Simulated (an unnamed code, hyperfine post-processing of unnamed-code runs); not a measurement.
# From spin density to shift: 7Li in LiFePO4

A spin-polarised calculation (DFT, PBEsol+U, plane-wave PAW, default files (PAW set soft_2), collinear spin, scalar-relativistic; the unnamed code) with all Fe moments parallel (S = 2 each) puts a spin density ρ↑ − ρ↓ of 0.001373 e/Å³, counted along the moments, at one Li nucleus (6 Fe through links of 95 to 97° (4), 111° (2) and 122° (2)). Take g = 2, spin-only moments and Θ = 0 K (a pure Curie law); γ/2π of 7Li is 16.5483 MHz/T.

**Task.** Find the contact field, the hyperfine constant and the contact shift at 320 K and 360 K, supposing that the crystal is a paramagnet with these local moments at both.

1. A spin density ρ_s carries a moment density μB ρ_s, and the contact field is B_c = (2μ₀/3) μB ρ_s. For 1 e/Å³ that is 7.769 T, so B_c = 0.01067 T.

2. With H = A S·I summed over the ions, A = γB_c/(2πS) = 16.5483 × 0.01067 / 2 = 0.0883 MHz.

3. In a field B0 the paramagnet reaches only a fraction of saturation, M/M_sat = g μB (S + 1) B0 / [3 k_B (T − Θ)]. At 320 K this is 4.1982e-03 per tesla, or 1.97 % at 4.7 T.

4. The shift is that fraction of B_c over B0, so B0 drops out: δ = 0.01067 × 4.1982e-03 × 10⁶ = 45 ppm at 320 K.

5. At 360 K it scales by (320 − Θ)/(360 − Θ) = 0.889, to 40 ppm.

6. The sign says that the spin at the nucleus is parallel to the Fe moments, as where half-filled orbitals delocalise onto the site. Over this level and the 2 others of the session's ladder with the same moment and an open gap (any hybrids aside), the field runs from 0.00765 to 0.0107 T. Spin flips in this cell gave a rough Θ of -96 K, not relied on, which would scale the first shift by 0.77. Orbital and pseudocontact parts are not included.

Measured cost: 75 s on 4 threads of Arm Neoverse V1, shared host (unnamed code, SCF and fields at the nuclei, PBEsol+U, spin-polarised, LiFePO4, 28 atoms, k-mesh 2×4×5, cutoff 420 eV).

[Hosts, paths, dates, database ids (printed as entryN), source tags and the programs' standing remarks are cut or masked in the printed files.]
